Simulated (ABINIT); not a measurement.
## Quasiparticle gap of TlCl (Pm-3m) in ABINIT

Aim: the G0W0 gap of TlCl (Pm-3m) on PBE with spin-orbit coupling, step by step.

Program: ABINIT 10.8.3. Level of theory: PBE and many-body steps on it, plane waves. Results are calculated unless marked as measured.

The database entry behind the starting cell differs from later determinations by our own check (0.1 to 0.3 % short, probably kX units), so it need not match the best structure at ambient conditions.

## Step 1: The structure

It takes space group Pm-3m (No. 221, cubic). Conventional cell: a = 3.834 Å, b = 3.834 Å, c = 3.834 Å, α = 90.00°, β = 90.00°, γ = 90.00°. Tl has 8 Cl at 3.32 Å nearest. Nearest to Cl lie 8 Tl at 3.32 Å. Farther neighbours and most contacts between anions are not listed.

The cell and positions come from the Crystallography Open Database and are kept as given unless a step says otherwise.

## Step 2: Ground state

This step: ABINIT 10.8.3; DFT, PBE with spin-orbit coupling, plane waves, norm-conserving pseudopotentials.

The ground-state density comes first.

Contents of run.abi:

```
acell 3*1.0 Angstrom
rprim 
  3.834000000000 0.000000000000 0.000000000000
  0.000000000000 3.834000000000 0.000000000000
  0.000000000000 0.000000000000 3.834000000000
ntypat 2
znucl 81 17
natom 2
typat 1 2
xred 
  0.000000000000 0.000000000000 0.000000000000
  0.500000000000 0.500000000000 0.500000000000
pp_dirpath "pseudos"
pseudos "Tl.upf, Cl.upf"
ecut 34
nspinor 2
ngkpt 4 4 4
nshiftk 1
shiftk 0 0 0
kptopt 1
chksymbreak 0
nband 38
occopt 1
tolvrs 1e-10
nstep 60
prtwf 0
optforces 0
optstress 0
indata_prefix "in"
outdata_prefix "out"
tmpdata_prefix "tmp"
```

The run is started by

```console
OMP_NUM_THREADS=1 mpirun -n 8 abinit run.abi > log
```

Numbers of over 12 decimals in the logs are rounded to 6 here.

The program printed:

```text
.Version 10.8.3 of ABINIT. v10.8.2 released Aug 2026.

 Symmetries : space group Pm -3 m (#221); Bravais cP (primitive cubic)
================================================================================
 Values of the parameters that define the memory need of the present run
     intxc =       0    ionmov =       0      iscf =       7    lmnmax =      18
     lnmax =      18     mgfft =      40  mpssoang =       5    mqgrid =    3001
     natom =       2  nloc_mem =       1    nspden =       1   nspinor =       2
    nsppol =       1      nsym =      48    n1xccc =    2501    ntypat =       2
    occopt =       1   xclevel =       2
-    mband =          38        mffmem =           1         mkmem =           2
       mpw =        3695          nfft =       64000          nkpt =          10
================================================================================
  Rough estimation (10% accuracy) of disk space for files :
================================================================================

--------------------------------------------------------------------------------
------------- Echo of variables that govern the present computation ------------
--------------------------------------------------------------------------------
 -outvars: echo values of preprocessed input variables --------
            acell      1.8897261259E+00  1.8897261259E+00  1.8897261259E+00 Bohr

      chksymbreak           0
             ecut      3.40000000E+01 Hartree
-          fftalg         312

              ixc     -101130
              kpt      0.00000000E+00  0.00000000E+00  0.00000000E+00
                       2.50000000E-01  0.00000000E+00  0.00000000E+00
                       5.00000000E-01  0.00000000E+00  0.00000000E+00
                       2.50000000E-01  2.50000000E-01  0.00000000E+00
                       5.00000000E-01  2.50000000E-01  0.00000000E+00
                       5.00000000E-01  5.00000000E-01  0.00000000E+00
                       2.50000000E-01  2.50000000E-01  2.50000000E-01
                       5.00000000E-01  2.50000000E-01  2.50000000E-01
                       5.00000000E-01  5.00000000E-01  2.50000000E-01
                       5.00000000E-01  5.00000000E-01  5.00000000E-01
         kptrlatt        4    0    0      0    4    0      0    0    4
          kptrlen      2.89808399E+01
P           mkmem           2
            natom           2
            nband          38
            ngfft          40      40      40
             nkpt          10
          nspinor           2
            nstep          60
             nsym          48
           ntypat           2
              occ      1.000000  1.000000  1.000000  1.000000  1.000000  1.000000
                       1.000000  1.000000  1.000000  1.000000  1.000000  1.000000
                       1.000000  1.000000  1.000000  1.000000  1.000000  1.000000
                       1.000000  1.000000  1.000000  1.000000  1.000000  1.000000
                       1.000000  1.000000  1.000000  1.000000  0.000000  0.000000
                       0.000000  0.000000  0.000000  0.000000  0.000000  0.000000
                       0.000000  0.000000
        optforces           0
        optstress           0
            prtwf           0
            rprim      3.8340000000E+00  0.0000000000E+00  0.0000000000E+00
                       0.0000000000E+00  3.8340000000E+00  0.0000000000E+00
[...]
spgroup         221

           tolvrs      1.00000000E-10

             xred      0.0000000000E+00  0.0000000000E+00  0.0000000000E+00
[...]
znucl       81.00000   17.00000

================================================================================

 chkinp: Checking input parameters for consistency.

================================================================================
== DATASET  1 ==================================================================
-   mpi_nproc: 8, omp_nthreads: 1 (-1 if OMP is not activated)
-    --> not optimal distribution: autoparal keyword recommended in input file <--

--- !DatasetInfo
iteration_state: {dtset: 1, }
dimensions: {natom: 2, nkpt: 10, mband: 38, nsppol: 1, nspinor: 2, nspden: 1, mpw: 3695, }
cutoff_energies: {ecut:  34.0, pawecutdg:  -1.0, }
electrons: {nelect:   2.80000000E+01, charge:   0.00000000E+00, occopt:   1.00000000E+00, tsmear:   1.00000000E-02, }

 Real(R)+Recip(G) space primitive vectors, cartesian coordinates (Bohr,Bohr^-1):
 R(1)=  7.2452100  0.0000000  0.0000000  G(1)=  0.1380222  0.0000000  0.0000000
 R(2)=  0.0000000  7.2452100  0.0000000  G(2)=  0.0000000  0.1380222  0.0000000
 R(3)=  0.0000000  0.0000000  7.2452100  G(3)=  0.0000000  0.0000000  0.1380222
 Unit cell volume ucvol=  3.8032330E+02 bohr^3
 Angles (23,13,12)=  9.00000000E+01  9.00000000E+01  9.00000000E+01 degrees

 getcut: wavevector=  0.0000  0.0000  0.0000  ngfft=  40  40  40
         ecut(hartree)=     34.000   => boxcut(ratio)=   2.10332

--- Pseudopotential description ------------------------------------------------
- Tl Generated using ONCVPSP code by D. R. Hamann
- 81.00000  21.00000  180507                  znucl, zion, pspdat
12 -101130 2 -1 2130                          pspcod,pspxc,lmax,lloc,mmax
     nproj     2     4     4     0
     spin-orbit psp
        nprojso     4     4     0
  pspatm : epsatm=   25.89585144
         --- l  ekb(1:nproj) -->
[...]
1    7.636031    1.323770    0.007350    0.002786
             2    3.910244    0.556719    0.001370    0.000086
  spin-orbit 1    1.448340   -0.382073    0.091366   -0.016378
  spin-orbit 2    0.176669   -0.062355    0.016968   -0.000612
 pspatm: atomic psp has been read  and splines computed

- Cl Generated using ONCVPSP code by D. R. Hamann
- 17.00000   7.00000  180423                  znucl, zion, pspdat
12 -101130 2 -1 1028                          pspcod,pspxc,lmax,lloc,mmax
     nproj     2     3     2     0
     spin-orbit psp
        nprojso     3     4     0
  pspatm : epsatm=    9.13178236
         --- l  ekb(1:nproj) -->
[...]
1    3.824209    1.109357    0.000464
             2   -2.938426   -0.805416
  spin-orbit 1    0.132832   -0.034678    0.012887
  spin-orbit 2    0.001681    0.000419   -0.000137   -0.000027
 pspatm: atomic psp has been read  and splines computed

   9.80773746E+02                                ecore*ucvol(ha*bohr**3)
--------------------------------------------------------------------------------

_setup2: Arith. and geom. avg. npw (full set) are    3599.828    3599.777

================================================================================

--- !BeginCycle
iteration_state: {dtset: 1, }
solver: {iscf: 7, nstep: 60, nline: 4, wfoptalg: 0, }
tolerances: {tolvrs: 1.00E-10, }

     iter   Etot(hartree)      deltaE(h)  residm     vres2
 ETOT  1  -208.19289970251    -2.082E+02 1.286E-01 1.472E+02
 ETOT  2  -208.34931904905    -1.564E-01 1.625E-02 2.063E+01
 ETOT  3  -208.35508427973    -5.765E-03 1.082E-03 5.143E-01
 ETOT  4  -208.35513648474    -5.221E-05 4.009E-04 6.886E-02
 ETOT  5  -208.35514200835    -5.524E-06 4.235E-04 5.011E-03
 ETOT  6  -208.35514335161    -1.343E-06 2.844E-04 2.288E-04
 ETOT  7  -208.35514339006    -3.845E-08 3.495E-04 1.062E-06
 ETOT  8  -208.35514339019    -1.351E-10 2.192E-04 7.207E-08
 ETOT  9  -208.35514339021    -1.799E-11 5.032E-04 5.354E-10
 ETOT 10  -208.35514339021     1.251E-12 2.810E-04 7.037E-12

 At SCF step   10       vres2   =  7.04E-12 < tolvrs=  1.00E-10 =>converged.

--- !ResultsGS
iteration_state: {dtset: 1, }
comment   : Summary of ground state results
lattice_vectors:
- [  7.2452100,   0.0000000,   0.0000000, ]
- [  0.0000000,   7.2452100,   0.0000000, ]
- [  0.0000000,   0.0000000,   7.2452100, ]
lattice_lengths: [   7.24521,    7.24521,    7.24521, ]
lattice_angles: [ 90.000,  90.000,  90.000, ] # degrees, (23, 13, 12)
lattice_volume:   3.8032330E+02
convergence: {deltae:  1.251E-12, res2:  7.037E-12, residm:  2.810E-04, diffor:  0.000E+00, }
etotal    :  -2.08355143E+02
entropy   :   0.00000000E+00
fermie    :   1.51919003E-01
cartesian_stress_tensor: null
pressure_GPa: null
xred      :
- [  0.0000E+00,   0.0000E+00,   0.0000E+00, Tl]
- [  5.0000E-01,   5.0000E-01,   5.0000E-01, Cl]
cartesian_forces: null
force_length_stats: {min: null, max: null, mean: null, }

 Integrated electronic density in atomic spheres:
 ------------------------------------------------
 Atom  Sphere_radius  Integrated_density
    1        2.00000         17.29057716
    2        2.00000          5.00934763
================================================================================

 ----iterations are completed or convergence reached----

 Mean square residual over all n,k,spin=   19.670E-07; max=  28.101E-05
 reduced coordinates (array xred) for    2 atoms
       0.000000000000      0.000000000000      0.000000000000
       0.500000000000      0.500000000000      0.500000000000
 rms dE/dt=  0.0000E+00; max dE/dt=  0.0000E+00; dE/dt below (all hartree)
    1       0.000000000000      0.000000000000      0.000000000000
    2       0.000000000000      0.000000000000      0.000000000000

 cartesian coordinates (angstrom) at end:
    1      0.000000     0.000000     0.000000
    2      1.917000     1.917000     1.917000
 length scales=  1.889726125908  1.889726125908  1.889726125908 bohr
              =  1.000000000000  1.000000000000  1.000000000000 angstroms
 prteigrs : about to open file out_EIG
 Fermi (or HOMO) energy (hartree) =   0.15192   Average Vxc (hartree)=  -0.34715
 Eigenvalues (hartree) for nkpt=  10  k points:
 kpt#   1, nband= 38, wtk=  0.01563, kpt=  0.0000  0.0000  0.0000 (reduced coord)
  -4.43653   -4.43653   -2.97549   -2.97549   -2.23281   -2.23281   -2.23281   -2.23281
  -0.35529   -0.35529   -0.25569   -0.25569   -0.25569   -0.25569   -0.17710   -0.17710
  -0.17710   -0.17710   -0.17116   -0.17116   -0.01493   -0.01493    0.09002    0.09002
   0.09729    0.09729    0.09729    0.09729    0.38161    0.38161    0.43878    0.43878
   0.43878    0.43878    0.46085    0.46085    0.46085    0.46085
 prteigrs : prtvol=0 or 1, do not print more k-points.

--- !EnergyTerms
iteration_state     : {dtset: 1, }
comment             : Components of total free energy in Hartree
kinetic             :  5.88935840750505E+01
hartree             :  5.88246283733801E+01
xc                  : -3.95460266045422E+01
Ewald energy        : -1.12215170271148E+02
psp_core            :  2.57878956562951E+00
local_psp           : -1.92820155362205E+02
non_local_psp       :  1.59292068336273E+01
total_energy        : -2.08355143390207E+02
total_energy_eV     : -5.66963228312769E+03
band_energy         : -2.59663895806950E+01

== END DATASET(S) ==============================================================
================================================================================

 -outvars: echo values of variables after computation  --------
           etotal     -2.0835514339E+02
            nband          38
             nkpt          10
          spgroup         221
 [... the other variables as echoed above ...]

 Calculation completed.
```

Elapsed: 27 s, on 8 MPI ranks of Arm Neoverse V2, shared host; peak memory 0.64 GiB; 3.6 min of CPU time.

This step gave:

* total energy: -5669.6323 eV
* gap: 1.599 eV
* k of the valence top: 0.5, 0, 0
* k of the conduction bottom: 0.5, 0.5, 0.5
* least direct gap: 1.899 eV

The gap is indirect, with the least direct gap 0.30 eV higher.

(Continued in part 2 of 3.)

[Paths, hosts, dates, memory and timing lines, banners, echoed tables and standing remarks are left out of the program output.]

[Logs are printed without paths, hosts, clocks, repeated set-up lines and the standing remarks that a program may print on its own settings, such as how far it seeks lower states.]

[Runs of the session that timed out or met a known fault of the program may be left out.]

[Hosts, paths, dates, database ids (printed as entryN), source tags and the programs' standing remarks are cut or masked in the printed files.]

[G0W0 gaps are taken among the corrected bands and points alone; a level outside them can change the order at an edge.]

[Where the unnamed code stands beside ABINIT at settings called matched, ABINIT's density can come from a denser mesh and the files from another edition; pairs whose starting gaps differed by over 0.03 eV were left out, so agreement reads better than it is.]
